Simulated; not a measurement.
# Charge state +1 of Ag_Al in AlN (F-43m), part 2 of 2

One charge state (+1) of a substitutional impurity in AlN (F-43m), run in a cell of 54 host atoms with 1 Al taken out and 1 Ag put in.

Plane-wave PAW DFT, r2SCAN; relaxation and single points of a defect supercell at fixed charge in a uniform background.

So far: Starting point; Relaxation, r2SCAN.

### 3. Levels and charges at this geometry

Level of this step: plane-wave PAW DFT, r2SCAN; single point of a charged defect supercell on the structure relaxed with r2SCAN; PAW set soft_1.

Defect states can disperse in a cell of this size, so the energy is taken again at a 2×2×2 shifted mesh, on the relaxed structure. This run also reports how far each state near the gap is spread, and the spin density at the nuclei.

The sampling is now a 2×2×2 shifted mesh.

qp1_M3.point/input.yaml reads:

```yaml
crystal:
  checkpoint: "../qp1_M3.relax.run"
  host: checkpoint
total_charge: 1
basis:
  ecutwfc: 500
  xc_grid: 2
hamiltonian:
  xc: r2scan
  pseudopotentials: { kind: paw, paw: { folder: soft_1 } }
kpoints:
  mp_grid: { grid: [2, 2, 2], shift: [0.5, 0.5, 0.5] }
magnetization:
  spin_polarized: true
  initial_magnetization: 3
  spin_locking: { lock_magnetization: hard }
scf:
  occupations: { method: fermi_dirac, width: 0.01 }
  max_iter: 80
output:
  forces: true
  eigenvalues: true
  charged_corrections:
    epsilon: 4.64
    static_epsilon: 8.51
    defect_position: [0.333333, 0.666667, 0.666667]
  eigenstates: { localisation: true }
  populations: true
  efg: {}
checkpoint:
  read: "../qp1_M3.relax.run"
  write: "../qp1_M3.point.run"
  compress: false
  write_wavefunctions: false
  write_every: 100000
```

Command:

```console
> dft run input.yaml --threads 4 --pin off --max-ram 7536MiB --backend cpu --events-out ev --progress --plain --runs-dir out
```

Numbers of over 12 decimals in the logs are rounded to 6 here.

What it wrote:

```text
[...]
crystal.checkpoint: the structure is that of <dir>, a `relax` run, at its step 7: its result, under r2scan at a charge of 1 e; 54 atoms read, 0 with a starting moment; crystal.structure_sha256 for this input is
Ag: output.efg is read without spin–orbit coupling, which moves field gradients at and beside such atoms by some per cent and up to a factor of two; PAW files take it under magnetization.noncollinear and magnetization.spin_orbit
[...]
Crystal: 54 atoms, lattice volume = 563.102 Å³
Basis set: ecut = 500 eV, 14331 PW (Γ), exchange–correlation on 144×144×144 points (8 copies of the dense FFT grid, shifted against one another)
Bands: 171, of which v1, the nominal top of the filled ones, is band 116 counted from 1 (115 counted from 0)
Symmetry: 1 space group operations
[...]
k-points: 4 of 8 (time reversal used)
[...]
Stability of the state it starts from, as read at its close in the collinear treatment: not read, because the mixer in use, unlike msr1, does not test its closes by its own steps (another_mixer); its run was given moments
Starting moments: Σ|m| = 3 μB on 54 of 54 sites; this step starts from the density that it was given
[...]
SCF iter  10: F=-32131.231951 eV  HF=-32131.231951 eV  |F-HF|=3.32e-9  |Δ(HF+E_count)|=   5.08e-8  Δρ=1.70e-6 (↑1.68e-6 ↓1.70e-6)  dr2=4.14e-8  dr2_τ=7.49e-10  dr2_m=1.10e-9  M=3.000 μB ∫|m|=3.142 μB  ethr=4.33e-11  ⟨swp⟩=11.0  Hψ=5707  notcnv=0
SCF 1 converged in 10 iterations: F = -32131.231951 eV  dr2 = 4.14e-8
[...]
this state was not tested for a lower state beside it, because the mixer in use, unlike msr1, does not test its closes by its own steps (another_mixer; see scf.mixing.algorithm and scf.lower_state_search)
SCF converged after 10 iterations
Magnetization: 3.0000 μB (117.0000 up, 114.0000 down)
Absolute magnetization: 3.1473 μB (∫|ρ↑−ρ↓|, with the PAW one-centre terms)
[...]
Per-site moments (μB) at R_I (Å): [(4.5522964452666285e-5, 0.778956), (0.000425329, 0.777441), (4.2332138509319446e-5, 0.778945), [... 51 left out ...]
Free energy (F): -32131.231951 eV
[...]
Internal energy: -32131.231951 eV  (E = F + TS)
E sigma→0 (E₀):  -32131.231951 eV
Fermi energy:    7.514173 (↑ 9.400800, ↓ 7.354166) eV
[...]
--- Forces (eV/Å), atoms counted from 1 ---
  atom   1  Al     0.04686825     0.02836166     0.02818468
  atom   2  N     -0.05043549    -0.04807702    -0.04759272
  [... 2 atoms left out ...]
  atom   5  Al     0.11016883    -0.04814597    -0.05964149
  [... 7 atoms left out ...]
  atom  13  Al     0.11093732    -0.05835264    -0.04627707
  [... 3 atoms left out ...]
  atom  17  Al    -0.02359395     0.04947103     0.05278504
  atom  18  N     -0.20683642     0.09119145     0.09215568
  [... 2 atoms left out ...]
  atom  21  Al    -0.06178264    -0.04637089     0.11125211
  [... 8 atoms left out ...]
  atom  30  N      0.09169649    -0.20689714     0.09209564
  [... 2 atoms left out ...]
  atom  33  Al     0.05175042     0.05150931    -0.02232046
  atom  34  N      0.09262079     0.09222037    -0.20863233
  atom  35  Ag     0.06939834     0.06529858     0.06878800
  atom  36  N     -0.14206034    -0.14325976    -0.14338005
  [... 18 atoms left out ...]
  max |Σ_I F_I| component: 2.92e-2 eV/Å
--- PAW observables at the nuclei: V_zz in 10²¹ V/m², potentials from the cell's mean, atoms counted from 1 ---
  [... 8 lines on atoms farther from the defect left out ...]
  atom   5  Al V_zz =    +1.006244   η = 0.4981   by run symmetry: allowed
            electrostatic potential = -1231.325625 V   contact ρ = 10108.256057 e/Å³   contact ρ_s (e/Å³): all electrons -0.070830, valence -0.070034
  [... 14 lines on atoms farther from the defect left out ...]
  atom  13  Al V_zz =    +1.004639   η = 0.5001   by run symmetry: allowed
[...]
atom  17  Al V_zz =    +1.056320   η = 0.4521   by run symmetry: allowed
[...]
atom  18  N  V_zz =    +7.686224   η = 0.0069   by run symmetry: allowed
[...]
atom  21  Al V_zz =    +1.010160   η = 0.4954   by run symmetry: allowed
[...]
atom  30  N  V_zz =    +7.688174   η = 0.0070   by run symmetry: allowed
[...]
atom  33  Al V_zz =    +1.059382   η = 0.4504   by run symmetry: allowed
[...]
atom  34  N  V_zz =    +7.688546   η = 0.0070   by run symmetry: allowed
[...]
atom  35  Ag V_zz =    +0.185261   η = 0.0779   by run symmetry: allowed
[...]
atom  36  N  V_zz =    +7.479188   η = 0.0002   by run symmetry: allowed
[...]
--- Charged-cell corrections in eV (Makov–Payne, q = +1.000 e, ε = 4.640 of the electrons, 8.510 with the ions) ---
[...]
E_corr1          = +0.542727  (monopole, q²α_M/2εL)
  F Makov-Payne    = n/a  (the rows are of the electrons' constant alone; dft place-levels tells what screens the charge)
[...]
--- Band table (eV; the first three rows and the last of 8) ---
[...]
[... further k-points left out ...]
--- Löwdin populations: 54 sites ---
  site symbol       q [e]    m [muB]
     0     Al      1.8731    -0.0000
     1      N      6.0391     0.0006
  [... 2 atoms left out ...]
     4     Al      1.8936    -0.0111
  [... 7 atoms left out ...]
    12     Al      1.8936    -0.0111
  [... 3 atoms left out ...]
    16     Al      1.8933    -0.0119
    17      N      5.8844     0.5665
  [... 2 atoms left out ...]
    20     Al      1.8936    -0.0111
  [... 8 atoms left out ...]
    29      N      5.8843     0.5666
  [... 2 atoms left out ...]
    32     Al      1.8933    -0.0119
    33      N      5.8844     0.5666
    34     Ag     17.8938     0.3879
    35      N      5.8877     0.5627
  [... 18 atoms left out ...]
  spilling = 0.007483 (of n_electrons = 231.000000)
```

It took 1.9 min on 4 threads of Arm Neoverse V1, shared host; peak memory 3.1 GiB.

Under r2SCAN at a 2×2×2 shifted mesh the largest force component on this structure is 0.21 eV/Å, so it isn't at rest in these settings.

States next to the filling edge at the first k-point, on the run's own zero (eigenstates.tsv). The participation number counts the atoms that a state is spread over, of 54; bands count from 0.

```
spin  band  energy (eV)  occupation  participation  largest share on  share
down   108        6.626        1.00           27.8               N40   0.07
down   109        6.674        1.00           25.6               N20   0.08
down   110        6.744        1.00           28.6               N54   0.08
down   111        6.744        1.00           28.6               N36   0.07
down   112        6.913        1.00           26.7                N2   0.07
down   113        6.914        1.00           26.7               N44   0.07
down   114        8.150        0.00            5.1               N36   0.37
down   115        8.461        0.00            5.7               N34   0.32
down   116        8.461        0.00            5.7               N30   0.29
down   117       12.198        0.00           50.0              Ag35   0.03
down   118       12.331        0.00           47.4               Al9   0.04
  up   111        6.660        1.00           28.7               N38   0.07
  up   112        6.868        1.00           23.9                N2   0.07
  up   113        6.869        1.00           23.9               N44   0.07
  up   114        6.927        1.00            6.9               N36   0.29
  up   115        7.246        1.00            8.4               N34   0.19
  up   116        7.246        1.00            8.4               N30   0.24
  up   117       11.970        0.00           35.7              Ag35   0.09
  up   118       12.253        0.00           48.9               N10   0.04
  up   119       12.311        0.00           47.8               Al9   0.04
  up   120       12.311        0.00           47.8               Al9   0.04
  up   121       13.007        0.00           45.5              Al11   0.04
```

Under r2SCAN at the first k-point of a 2×2×2 shifted mesh, the highest filled state is spin up, spread over 8 of 54 atoms, and the lowest empty one, 0.90 eV above it, is spin down, spread over 5 of 54 atoms.

Löwdin populations of the atoms near the centre, and their excess over far atoms of the same element, which can also hold differences between inequivalent host sites (the log counts sites from 0):

```
atom  distance from the centre (Å)  electrons  excess
Ag35                          0.01     17.894       -
 N36                          2.13      5.888  -0.148
 N18                          2.13      5.884  -0.151
 N34                          2.13      5.884  -0.151
 N30                          2.14      5.884  -0.151
Al17                          3.13      1.893   0.020
Al33                          3.13      1.893   0.020
 Al5                          3.13      1.894   0.021
```

The largest moments in the atoms' spheres: Ag35 0.44, N30 0.38, N34 0.38, N18 0.38, N36 0.38, N24 0.06 μB.

Contact couplings A = (2/3) μ0 ge μB gN μN ρs / (2S h), for each element's most abundant magnetic isotope:

```
atom  isotope  distance from the centre (Å)  contact spin density (e/Å³)  A (MHz)
Ag35    107Ag                          0.01                        -7.60     68.2
 N36      14N                          2.13                        0.581      9.3
 N18      14N                          2.13                        0.548      8.7
 N34      14N                          2.13                        0.548      8.7
 N30      14N                          2.14                        0.547      8.7
Al23     27Al                          3.13                      -0.0817     -4.7
Al53     27Al                          3.14                      -0.0817     -4.7
Al31     27Al                          3.14                      -0.0817     -4.7
Al29     27Al                          3.13                      -0.0798     -4.6
Al33     27Al                          3.13                      -0.0797     -4.6
```

From the caveats of place-levels on the r2SCAN run of this state at a 2×2×2 shifted mesh, each cut to its opening words:

- charge +1 (3 μB): flagged: stability check not made

### 4. Outcome

```
charge                                                                 : +1
total moment                                                           : 3.00 μB, locked in the input
energy gained in the first finished relaxation of this state as set up : 3.47 eV, from the randomly displaced start
largest displacement from the ideal sites                              : 0.24 Å
neighbours of Ag35                                                     : N 2.13, N 2.13, N 2.13, N 2.14, Al 3.12, Al 3.12, Al 3.12, Al 3.13, Al 3.13, Al 3.13, Al 3.13, Al 3.13, Al 3.13, Al 3.14 Å
correction by place-levels, image charge and alignment (r2SCAN)        : 0.59 eV
move of Ag35 off its site                                              : 0.02 Å
highest filled state at the first k-point                              : spin up, spread over 8 of 54 atoms
lowest empty state at the first k-point                                : 0.90 eV above it, spin down, spread over 5 of 54 atoms
largest moment in an atom's sphere                                     : 0.44 μB on Ag35
```

**Reading.** At charge +1 the cell relaxes by 3.47 eV from its start (a figure that depends in part on that start) in its first finished relaxation; after the last one (r2SCAN) atoms stand up to 0.24 Å from the ideal sites; at the first k-point the highest filled state is spread over 8 of 54 atoms and the lowest empty one lies 0.90 eV above it. place-levels (r2SCAN) holds charge +1 at 3 μB (lowest) and 1 μB (0.10 eV over the lowest), and puts (+1/0) at 0.69 eV above the valence top, with a gap of 3.92 eV. The energy fell by 3.473 eV from the randomly displaced start; against the sites as typed, N30 ends farthest off, by 0.24 Å, once the mean shift is taken out. Against a neutral run at the same places, place-levels reads the difference in charge as narrow (0.85 Å where it is widest against the cell, wide from 1.31 Å); the carrier so read can be that of either run. What this leaves open: r2SCAN makes the gap too small and tends to spread out bound carriers; spin–orbit coupling, which can matter with heavy atoms, is left out; force components of up to 0.21 eV/Å remain in a run at the final settings.

[Logs are printed without paths, hosts, clocks, repeated set-up lines and the standing remarks that a program may print on its own settings, such as how far it seeks lower states.]

[Hosts, paths, dates, database ids (printed as entryN), source tags and the programs' standing remarks are cut or masked in the printed files.]

[A defect's name tells the site on which it was built; relaxed atoms can leave that site.]

[For some hosts the program warned that the k-mesh of the response run may be too coarse for force constants and the static dielectric constant; such warnings are not shown here.]
